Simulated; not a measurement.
# WO3 (Pmma): what size, symmetry and threads cost in G0W0

Wanted: scaling of time and memory of G0W0 for WO3 (Pmma), at one physical accuracy.

Calculated with an electronic-structure code; G0W0 on LDA, plane waves, PAW.

**1. Starting point**

It takes space group Pmma (No. 51, orthorhombic). Conventional cell: a = 7.720 Å, b = 3.860 Å, c = 3.867 Å, α = 90.00°, β = 90.00°, γ = 90.00°. Nearest to W lie 6 O at 1.78 to 2.09 Å. Nearest to O lie 2 W at 1.94 Å. Nearest to O lie 2 W at 1.78 to 2.09 Å. O has 2 W at 1.94 Å nearest. Farther neighbours and most contacts between anions are not listed.

The cell is the Materials Project's (PBE, PBE+U or r2SCAN) relaxed one; the ions were relaxed with LDA. Spin-orbit coupling is left out unless a step names it. The default PAW set here is soft_2. Its files were made with PBE.

**2. 8 atoms (1×1×1 cells), 2×4×4 mesh**

Now the one-shot GW correction: screening in the RPA, then the self-energy of the levels asked for.

Input file input.yaml:

```yaml
crystal:
  lattice:
    - [7.720252, 0.0, 0.0]
    - [0.0, 3.85969, 0.0]
    - [0.0, 0.0, 3.866772]
  atoms:
    - { symbol: W, position: [0.75, 0.0, 0.0426220729] }
    - { symbol: W, position: [0.25, 0.0, 0.9573779271] }
    - { symbol: O, position: [0.25, 0.5, -0.0048580138] }
    - { symbol: O, position: [0.75, 0.5, 1.0048580138] }
    - { symbol: O, position: [0.75, 0.0, 0.5018590851] }
    - { symbol: O, position: [0.25, 0.0, 0.4981409149] }
    - { symbol: O, position: [0.5, 0.0, 0.0] }
    - { symbol: O, position: [0.0, 0.0, 0.0] }
kpoints:
  mp_grid: { grid: [2, 4, 4] }
hamiltonian:
  xc: lda
scf:
  occupations: { method: fixed }
gw:
  n_empty_bands: 121
  ecut_chi: 60.0
  qp_bands: [v1, c1]
  qp_kpoints: band_edges
  screening: { model: contour_deformation }
```

Command:

```console
$ dft run input.yaml --threads 16 --pin off --max-ram 36864MiB --backend cpu --events-out ev --progress --plain --runs-dir out
```

Numbers of over 12 decimals in the logs are rounded to 6 here.

What it wrote:

```text
Engine: dft, aarch64-unknown-linux-gnu
Pseudopotentials: kind: paw
Pseudopotential: W, paw, valence charge 14, recommended cutoff 420 eV (normal), W.paw
Pseudopotential: O, paw, valence charge 6, recommended cutoff 420 eV (normal), O.paw
Functional definition: SPW92
  exchange = slater_x
  correlation = pw_c
Crystal: 8 atoms, lattice volume = 115.221 Å³
Basis set: ecut = 420 eV, 2281 PW (Γ)
Bands: 40, of which v1, the nominal top of the filled ones, is band 32 counted from 1 (31 counted from 0)
Symmetry: 8 space group operations
Space group: Pmma (ITA 51), of the structure as read, at distance tolerance 4.9e-5 Å
k-points: 18 of 32
Non-local potential: W, projectors of the file, l = 0: 3, l = 1: 2, l = 2: 2, l = 3: 1
Non-local potential: O, projectors of the file, l = 0: 2, l = 1: 2, l = 2: 1
PAW form: soft (Blöchl's): semilocal exchange-correlation on the pseudo side does not see the compensation charge
PAW frozen core: W, regenerated for the run's functional, and the local potential with it (the file was generated under x = pbe(κ = 0.804, μ = 0.219515), c = pbe(β = 0.066725))
PAW frozen core: O, regenerated for the run's functional, and the local potential with it (the file was generated under x = pbe(κ = 0.804, μ = 0.219515), c = pbe(β = 0.066725))
PAW one-centre angular grid: W, 590 points (default); XC on 64 Gauss nodes
PAW one-centre angular grid: O, 110 points (default); XC on 64 Gauss nodes
Initial density: superposition of atomic densities (neutral atoms: chi_scale 0, normalization atom), corrected by the library's trained network
Initial wavefunctions: pseudopotential atomic-orbital guess
Functional: x = slater, c = lda
SCF iter   1: F=—  HF=-23593.096140 eV  |F-HF|=—  |Δ(HF+E_count)|=         —  Δρ=1.92e-2  dr2=4.24e-1  ethr=1.77e-3  ⟨swp⟩=4.8  Hψ=2565  notcnv=0  defer=98
preconditioner: auto → Resta (q_TF=auto, 2.474 Å⁻¹)  ε∞=5.9  [insulator: Δε(μ)=0.130 eV  Ē_g=10.817 eV  n_scr=38 (ndim 8)  ℏωp=24.0 eV  f_vac=0.208  ε∞_Penn≈5.9]
SCF iter   2: F=—  HF=-23593.021741 eV  |F-HF|=—  |Δ(HF+E_count)|=   7.44e-2  Δρ=8.08e-3  dr2=6.11e-2  ethr=6.62e-4  ⟨swp⟩=2.0  Hψ=1231  notcnv=0  defer=97
SCF iter   3: F=—  HF=-23593.009419 eV  |F-HF|=—  |Δ(HF+E_count)|=   1.23e-2  Δρ=2.22e-3  dr2=3.80e-3  ethr=9.55e-5  ⟨swp⟩=2.0  Hψ=1052  notcnv=0  defer=108
SCF iter   4: F=—  HF=-23593.008561 eV  |F-HF|=—  |Δ(HF+E_count)|=   8.58e-4  Δρ=5.39e-4  dr2=3.82e-4  ethr=5.93e-6  ⟨swp⟩=2.8  Hψ=1280  notcnv=0  defer=108
SCF iter   5: F=—  HF=-23593.008567 eV  |F-HF|=—  |Δ(HF+E_count)|=   5.88e-6  Δρ=3.58e-4  dr2=1.52e-4  ethr=5.97e-7  ⟨swp⟩=2.0  Hψ=1087  notcnv=0  defer=55
SCF iter   6: F=—  HF=-23593.008584 eV  |F-HF|=—  |Δ(HF+E_count)|=   1.72e-5  Δρ=8.73e-5  dr2=1.94e-5  ethr=2.37e-7  ⟨swp⟩=2.2  Hψ=1001  notcnv=0  defer=33
SCF iter   7: F=—  HF=-23593.008594 eV  |F-HF|=—  |Δ(HF+E_count)|=   9.93e-6  Δρ=4.19e-5  dr2=3.41e-6  ethr=3.04e-8  ⟨swp⟩=2.2  Hψ=899  notcnv=0  defer=33
SCF iter   8: F=—  HF=-23593.008597 eV  |F-HF|=—  |Δ(HF+E_count)|=   2.66e-6  Δρ=3.35e-5  dr2=1.09e-6  ethr=5.34e-9  ⟨swp⟩=2.0  Hψ=1031  notcnv=0  defer=33
SCF iter   9: F=-23593.008597 eV  HF=-23593.008597 eV  |F-HF|=6.20e-8  |Δ(HF+E_count)|=   1.15e-7  Δρ=5.71e-6  dr2=3.67e-8  ethr=1.56e-10  ⟨swp⟩=8.9  Hψ=2554  notcnv=0
SCF 1 converged in 9 iterations: F = -23593.008597 eV  dr2 = 3.67e-8
[...]
NSCF: frozen V_eff on 18 k-points
G₀W₀ screening: q 1/18
[... further progress lines ...]
SCF converged after 9 iterations
Free energy (F): -23593.008597 eV
Harris-Foulkes:  -23593.008597 eV  (|F-HF|=6.20e-8)
Internal energy: -23593.008597 eV  (E = F + TS)
E sigma→0 (E₀):  -23593.008597 eV
Fermi energy:    5.271891 eV
--- Per-component energies (eV) ---
  E_band       = -752.807955
  E_kinetic    = 1924.009729
  E_local      = -5540.109253  (includes V_loc(G=0)·N_el)
  E_nonlocal   = 304.903475
  E_hartree    = 2028.865746
  E_xc         = -954.184623
  E_vxc        = -1022.903656  (∫ρ·V_xc dr)
  E_paw        = -17498.453543  (= ΣΔE_a)
  E_vpaw       = -476.450434  (= ΣTr[D̂ρ^β])
  E_aug_tail   = 0.014838  (compensation charges beyond the density's cutoff)
  E_ewald      = -3859.202801
  E_core_change = 1.147835  (= ΣΔE_core)
  E_smearing   = -0.000000  (= −TS)
  E_closure    = 0.000000  (closes the sum)
  Σ components = -23593.008597   (vs F -23593.008597, Δ=0.00e0)
--- Band table (eV; the first three rows and the last of 18) ---
  k-point 0: bands = [... 28 lower, 3.9192, 4.1517, 4.1880, 4.2007, 5.7014, 6.2261, 6.5995, 6.6486, ... 4 higher]
  k-point 1: bands = [... 28 lower, 3.9881, 4.1967, 4.2265, 4.4718, 5.7255, 7.7740, 7.9560, 7.9892, ... 4 higher]
  k-point 2: bands = [... 28 lower, 3.8465, 4.2061, 4.2413, 5.0350, 5.7498, 8.9953, 9.0795, 9.2006, ... 4 higher]
  k-point 17: bands = [... 28 lower, 4.6786, 4.6786, 5.0148, 5.0148, 9.4463, 9.4463, 9.6293, 9.6293, ... 4 higher]
--- G₀W₀: contour deformation, 8 samples at zero and on the imaginary axis and 2 off it, 32 q-points, 121 empty bands' worth ---
  eigenvalues of the whole cell's RPA ε∞ on this k-mesh (on a slab, of 1 + 4πα/V) = 6.2021, 12.8839, 14.8308; static W/v taken at q = 0 is 0.088754
  bands read: the sum over 153 bands ends inside a degenerate multiplet in 9 slots, whose members it reads at an even weight; the widest, k=9: bands 153 to 154 (counted from 1) at 1/2 each
  gw.qp_kpoints: band_edges: 9 of 18 stored k-points solved, in 1 pass; an edge of the gap read off the rows below is read off those points alone
    valence top: of the k-points left out ik 16 came nearest to being solved in a further pass, in band 32 (counted from 1, as in the quasiparticle table): it holds the edge there only if its correction is more favourable than any solved in that band by at least 0.537 eV; those differ by 0.090 eV
    conduction bottom: of the k-points left out ik 3 came nearest to being solved in a further pass, in band 33 (counted from 1, as in the quasiparticle table): it holds the edge there only if its correction is more favourable than any solved in that band by at least 0.531 eV; those differ by 0.101 eV
    ik  band        ε_KS         Σx   Σc(E_QP)       V_xc       Z   E_QP_lin       E_QP  E_QP is
     0    32      4.2007   -25.4207     4.8415   -20.8223  0.6770     4.4417     4.4439  root
     0    33      5.7014   -15.3423    -3.9816   -20.4303  0.7554     6.8613     6.8078  root
     1    32      4.4718   -25.5858     4.9932   -20.7935  0.6784     4.6712     4.6727  root
     1    33      5.7255   -15.3734    -3.9986   -20.4821  0.7551     6.8899     6.8357  root
     2    32      5.0350   -26.1585     4.9755   -21.4305  0.6859     5.2805     5.2825  root
     2    33      5.7498   -15.4056    -4.0154   -20.5350  0.7547     6.9187     6.8638  root
     5    32      5.0375   -26.1735     4.9819   -21.4383  0.6859     5.2822     5.2842  root
     5    33      7.6211   -16.9956    -3.7614   -21.8950  0.7179     8.8207     8.7591  root
     6    32      5.2599   -26.1208     4.9814   -21.4299  0.6832     5.5477     5.5504  root
     6    33      6.2272   -15.4803    -3.8919   -20.5303  0.7496     7.4480     7.3853  root
     7    32      5.2656   -26.1362     4.9855   -21.4418  0.6833     5.5541     5.5568  root
     7    33      7.7821   -16.6848    -3.9924   -21.8843  0.7244     9.0657     8.9892  root
     8    32      5.2719   -26.1494     4.9884   -21.4521  0.6833     5.5604     5.5631  root
     8    33      8.9709   -17.2714    -4.5230   -22.9807  0.6910    10.2363    10.1572  root
     9    32      3.9269   -25.5230     5.0321   -20.6920  0.6706     4.1263     4.1281  root
     9    33      6.6192   -16.2614    -3.5541   -20.9804  0.7431     7.8478     7.7841  root
    17    32      5.0148   -26.1905     5.0005   -21.4411  0.6854     5.2639     5.2659  root
    17    33      9.4463   -16.6385    -5.0954   -22.9032  0.6813    10.7063    10.6156  root
```

Run time: 13 s. Hardware: 16 threads of Arm Neoverse V1, shared host; peak memory 1.3 GiB.

This step gave:

| Quantity | Value |
| --- | --- |
| bands summed | 153 |
| RPA ε∞ on this mesh (eigenvalues) | 6.202, 12.88, 14.83 |
| plane waves in the screening matrix | 117 |
| q-points in the mesh | 32 |
| G0W0 gap on the mesh | 1.245 eV |
| k of the valence top | 0, -0.5, -0.5 |
| k of the conduction bottom | 0, 0, 0 |
| starting gap on the mesh | 0.4296 eV |
| Z at the valence top | 0.6833 |
| Z at the conduction bottom | 0.7554 |
| least direct G0W0 gap on the computed points | 1.581 eV |

The gap on the mesh goes from 0.43 eV to 1.24 eV, a correction of +0.82 eV. Between the two edge states, bare exchange in place of the xc potential would open the gap by 9.79 eV, and correlation takes back 8.97 eV.

**3. No symmetry, 2×4×4 mesh**

input.yaml, as its differences from that of step 2:

```diff
@@ -14,2 +14,3 @@
     - { symbol: O, position: [0.0, 0.0, 0.0] }
+  symmetry: { detect: false }
 kpoints:
```

What it wrote:

```text
[...]
Crystal: 8 atoms, lattice volume = 115.221 Å³
Basis set: ecut = 420 eV, 2281 PW (Γ)
Bands: 40, of which v1, the nominal top of the filled ones, is band 32 counted from 1 (31 counted from 0)
Symmetry: 1 space group operations
k-points: 20 of 32 (time reversal used)
[...]
5    33      7.6211   -16.9956    -3.7614   -21.8950  0.7179     8.8207     8.7591  root
[...]
10    32      3.9269   -25.5230     5.0321   -20.6920  0.6706     4.1264     4.1281  root
    10    33      6.6192   -16.2614    -3.5541   -20.9804  0.7431     7.8478     7.7841  root
    19    32      5.0148   -26.1905     5.0005   -21.4411  0.6854     5.2639     5.2659  root
    19    33      9.4463   -16.6385    -5.0954   -22.9032  0.6813    10.7063    10.6156  root
[key lines of the parts left out:]
SCF converged after 9 iterations
Free energy (F): -23593.008597 eV
Fermi energy:    5.271893 eV
```

Wall time 23 s (16 threads); peak memory 2.1 GiB.

Numbers from this step:

```yaml
bands_summed: 153
rpa_eps_infinity_on_this_mesh_eigenvalues: 6.202, 12.88, 14.83
plane_waves_in_the_screening_matrix: 117
g0w0_gap_on_the_mesh: 1.245 eV
k_of_the_valence_top: 0, -0.5, -0.5
k_of_the_conduction_bottom: 0, 0, 0
starting_gap_on_the_mesh: 0.4296 eV
least_direct_g0w0_gap_on_the_computed_points: 1.581 eV
```

Against the run with 2×4×4 mesh, 121 empty bands, screening to 60 eV, the gap moves by +0.000 eV.

**4. 1 thread, 2×4×4 mesh**

input.yaml, as its differences from that of step 3:

```diff
@@ -14,3 +14,2 @@
     - { symbol: O, position: [0.0, 0.0, 0.0] }
-  symmetry: { detect: false }
 kpoints:
```

Command:

```console
$ dft run input.yaml --threads 1 --pin off --max-ram 36864MiB --backend cpu --events-out ev --progress --plain --runs-dir out
```

What it wrote:

```text
[...]
Crystal: 8 atoms, lattice volume = 115.221 Å³
Basis set: ecut = 420 eV, 2281 PW (Γ)
Bands: 40, of which v1, the nominal top of the filled ones, is band 32 counted from 1 (31 counted from 0)
Symmetry: 8 space group operations
[...]
k-points: 18 of 32
[...]
5    33      7.6211   -16.9956    -3.7614   -21.8950  0.7179     8.8207     8.7591  root
[...]
9    32      3.9269   -25.5230     5.0321   -20.6920  0.6706     4.1263     4.1281  root
     9    33      6.6192   -16.2614    -3.5541   -20.9804  0.7431     7.8478     7.7841  root
    17    32      5.0148   -26.1905     5.0005   -21.4411  0.6854     5.2639     5.2659  root
    17    33      9.4463   -16.6385    -5.0954   -22.9032  0.6813    10.7063    10.6156  root
[key lines of the parts left out:]
SCF converged after 9 iterations
Free energy (F): -23593.008597 eV
Fermi energy:    5.271891 eV
```

The job ended after 2 min (1 thread; peak memory 0.46 GiB).

(Unchanged from step 3.)

Against the run with 2×4×4 mesh, 121 empty bands, screening to 60 eV, the gap moves by +0.000 eV.

**5. 2 threads, 2×4×4 mesh**

input.yaml is that of step 4.

Command:

```console
$ dft run input.yaml --threads 2 --pin off --max-ram 36864MiB --backend cpu --events-out ev --progress --plain --runs-dir out
```

What it wrote:

```text
[...]
Crystal: 8 atoms, lattice volume = 115.221 Å³
Basis set: ecut = 420 eV, 2281 PW (Γ)
Bands: 40, of which v1, the nominal top of the filled ones, is band 32 counted from 1 (31 counted from 0)
Symmetry: 8 space group operations
[...]
k-points: 18 of 32
[...]
5    33      7.6211   -16.9956    -3.7614   -21.8950  0.7179     8.8207     8.7591  root
[...]
9    32      3.9269   -25.5230     5.0321   -20.6920  0.6706     4.1263     4.1281  root
     9    33      6.6192   -16.2614    -3.5541   -20.9804  0.7431     7.8478     7.7841  root
    17    32      5.0148   -26.1905     5.0005   -21.4411  0.6854     5.2639     5.2659  root
    17    33      9.4463   -16.6385    -5.0954   -22.9032  0.6813    10.7063    10.6156  root
[key lines of the parts left out:]
SCF converged after 9 iterations
Free energy (F): -23593.008597 eV
Fermi energy:    5.271891 eV
```

Wall time 62 s (2 threads); peak memory 0.48 GiB; 2 min of CPU time.

(Unchanged from step 3.)

Against the run with 2×4×4 mesh, 121 empty bands, screening to 60 eV, the gap moves by +0.000 eV.

**6. 4 threads, 2×4×4 mesh**

input.yaml is that of step 5.

Command:

```console
$ dft run input.yaml --threads 4 --pin off --max-ram 36864MiB --backend cpu --events-out ev --progress --plain --runs-dir out
```

What it wrote:

```text
[...]
Crystal: 8 atoms, lattice volume = 115.221 Å³
Basis set: ecut = 420 eV, 2281 PW (Γ)
Bands: 40, of which v1, the nominal top of the filled ones, is band 32 counted from 1 (31 counted from 0)
Symmetry: 8 space group operations
[...]
k-points: 18 of 32
[...]
5    33      7.6211   -16.9956    -3.7614   -21.8950  0.7179     8.8207     8.7591  root
[...]
9    32      3.9269   -25.5230     5.0321   -20.6920  0.6706     4.1263     4.1281  root
     9    33      6.6192   -16.2614    -3.5541   -20.9804  0.7431     7.8478     7.7841  root
    17    32      5.0148   -26.1905     5.0005   -21.4411  0.6854     5.2639     5.2659  root
    17    33      9.4463   -16.6385    -5.0954   -22.9032  0.6813    10.7063    10.6156  root
[key lines of the parts left out:]
SCF converged after 9 iterations
Free energy (F): -23593.008597 eV
Fermi energy:    5.271891 eV
```

The job ended after 32 s (4 threads; peak memory 0.6 GiB; 2 min of CPU time).

(Unchanged from step 3.)

Against the run with 2×4×4 mesh, 121 empty bands, screening to 60 eV, the gap moves by +0.000 eV.

**7. 8 threads, 2×4×4 mesh**

input.yaml is that of step 6.

Command:

```console
$ dft run input.yaml --threads 8 --pin off --max-ram 36864MiB --backend cpu --events-out ev --progress --plain --runs-dir out
```

What it wrote:

```text
[...]
Crystal: 8 atoms, lattice volume = 115.221 Å³
Basis set: ecut = 420 eV, 2281 PW (Γ)
Bands: 40, of which v1, the nominal top of the filled ones, is band 32 counted from 1 (31 counted from 0)
Symmetry: 8 space group operations
[...]
k-points: 18 of 32
[...]
5    33      7.6211   -16.9956    -3.7614   -21.8950  0.7179     8.8207     8.7591  root
[...]
9    32      3.9269   -25.5230     5.0321   -20.6920  0.6706     4.1263     4.1281  root
     9    33      6.6192   -16.2614    -3.5541   -20.9804  0.7431     7.8478     7.7841  root
    17    32      5.0148   -26.1905     5.0005   -21.4411  0.6854     5.2639     5.2659  root
    17    33      9.4463   -16.6385    -5.0954   -22.9032  0.6813    10.7063    10.6156  root
[key lines of the parts left out:]
SCF converged after 9 iterations
Free energy (F): -23593.008597 eV
Fermi energy:    5.271891 eV
```

Wall time 20 s (8 threads); peak memory 0.85 GiB.

(Unchanged from step 3.)

Against the run with 2×4×4 mesh, 121 empty bands, screening to 60 eV, the gap moves by +0.000 eV.

**8. 16 atoms (1×2×1 cells), 2×2×4 mesh**

Input file input.yaml:

```yaml
crystal:
  lattice:
    - [7.720252, 0.0, 0.0]
    - [0.0, 7.71938, 0.0]
    - [0.0, 0.0, 3.866772]
  atoms:
    - { symbol: W, position: [0.75, 0.0, 0.0426220729] }
    - { symbol: W, position: [0.25, 0.0, 0.9573779271] }
    - { symbol: O, position: [0.25, 0.25, -0.0048580138] }
    - { symbol: O, position: [0.75, 0.25, 1.0048580138] }
    - { symbol: O, position: [0.75, 0.0, 0.5018590851] }
    - { symbol: O, position: [0.25, 0.0, 0.4981409149] }
    - { symbol: O, position: [0.5, 0.0, 0.0] }
    - { symbol: O, position: [0.0, 0.0, 0.0] }
    - { symbol: W, position: [0.75, 0.5, 0.0426220729] }
    - { symbol: W, position: [0.25, 0.5, 0.9573779271] }
    - { symbol: O, position: [0.25, 0.75, -0.0048580138] }
    - { symbol: O, position: [0.75, 0.75, 1.0048580138] }
    - { symbol: O, position: [0.75, 0.5, 0.5018590851] }
    - { symbol: O, position: [0.25, 0.5, 0.4981409149] }
    - { symbol: O, position: [0.5, 0.5, 0.0] }
    - { symbol: O, position: [0.0, 0.5, 0.0] }
kpoints:
  mp_grid: { grid: [2, 2, 4] }
hamiltonian:
  xc: lda
scf:
  occupations: { method: fixed }
gw:
  n_empty_bands: 242
  ecut_chi: 60.0
  qp_bands: [v1, c1]
  qp_kpoints: band_edges
  screening: { model: contour_deformation }
```

Command:

```console
$ dft run input.yaml --threads 16 --pin off --max-ram 36864MiB --backend cpu --events-out ev --progress --plain --runs-dir out
```

What it wrote:

```text
[...]
Crystal: 16 atoms, lattice volume = 230.442 Å³
Basis set: ecut = 420 eV, 4553 PW (Γ)
Bands: 80, of which v1, the nominal top of the filled ones, is band 64 counted from 1 (63 counted from 0)
Symmetry: 16 space group operations
[...]
k-points: 12 of 16
[...]
3    65      6.2322   -15.5849    -3.7868   -20.5204  0.7483     7.4421     7.3809  root
[...]
9    64      4.5260   -25.4188     4.9955   -20.6559  0.6735     4.7566     4.7586  root
     9    65      7.6725   -16.7174    -3.8543   -21.7544  0.7287     8.9279     8.8551  root
    11    64      4.6512   -25.7293     5.0370   -20.9057  0.6797     4.8629     4.8645  root
    11    65      8.4077   -16.3457    -4.4985   -22.0081  0.7088     9.6495     9.5716  root
[key lines of the parts left out:]
SCF converged after 9 iterations
Free energy (F): -47186.017194 eV
Fermi energy:    5.271894 eV
```

Run time: 44 s. Hardware: 16 threads; peak memory 3.4 GiB; 11 min of CPU time.

This step gave:

- bands summed: 306
- RPA ε∞ on this mesh (eigenvalues): 6.202, 12.88, 14.83
- plane waves in the screening matrix: 233
- G0W0 gap on the mesh: 1.244 eV
- k of the valence top: 0, 0, -0.5
- k of the conduction bottom: 0, 0, 0
- starting gap on the mesh: 0.4296 eV
- least direct G0W0 gap on the computed points: 1.257 eV

The gap on the mesh goes from 0.43 eV to 1.24 eV, a correction of +0.81 eV. Between the two edge states, bare exchange in place of the xc potential would open the gap by 9.79 eV, and correlation takes back 8.97 eV.

(Part 1 of 2 ends here.)

[Paths, hosts, dates, memory and timing lines, banners, echoed tables and standing remarks are left out of the program output.]

[Logs are printed without paths, hosts, clocks, repeated set-up lines and the standing remarks that a program may print on its own settings, such as how far it seeks lower states.]

[Runs of the session that timed out or met a known fault of the program may be left out.]

[Cells called generated may have been cut or substituted from an entry of the Crystallography Open Database or the Materials Project.]

[Hosts, paths, dates, database ids (printed as entryN), source tags and the programs' standing remarks are cut or masked in the printed files.]
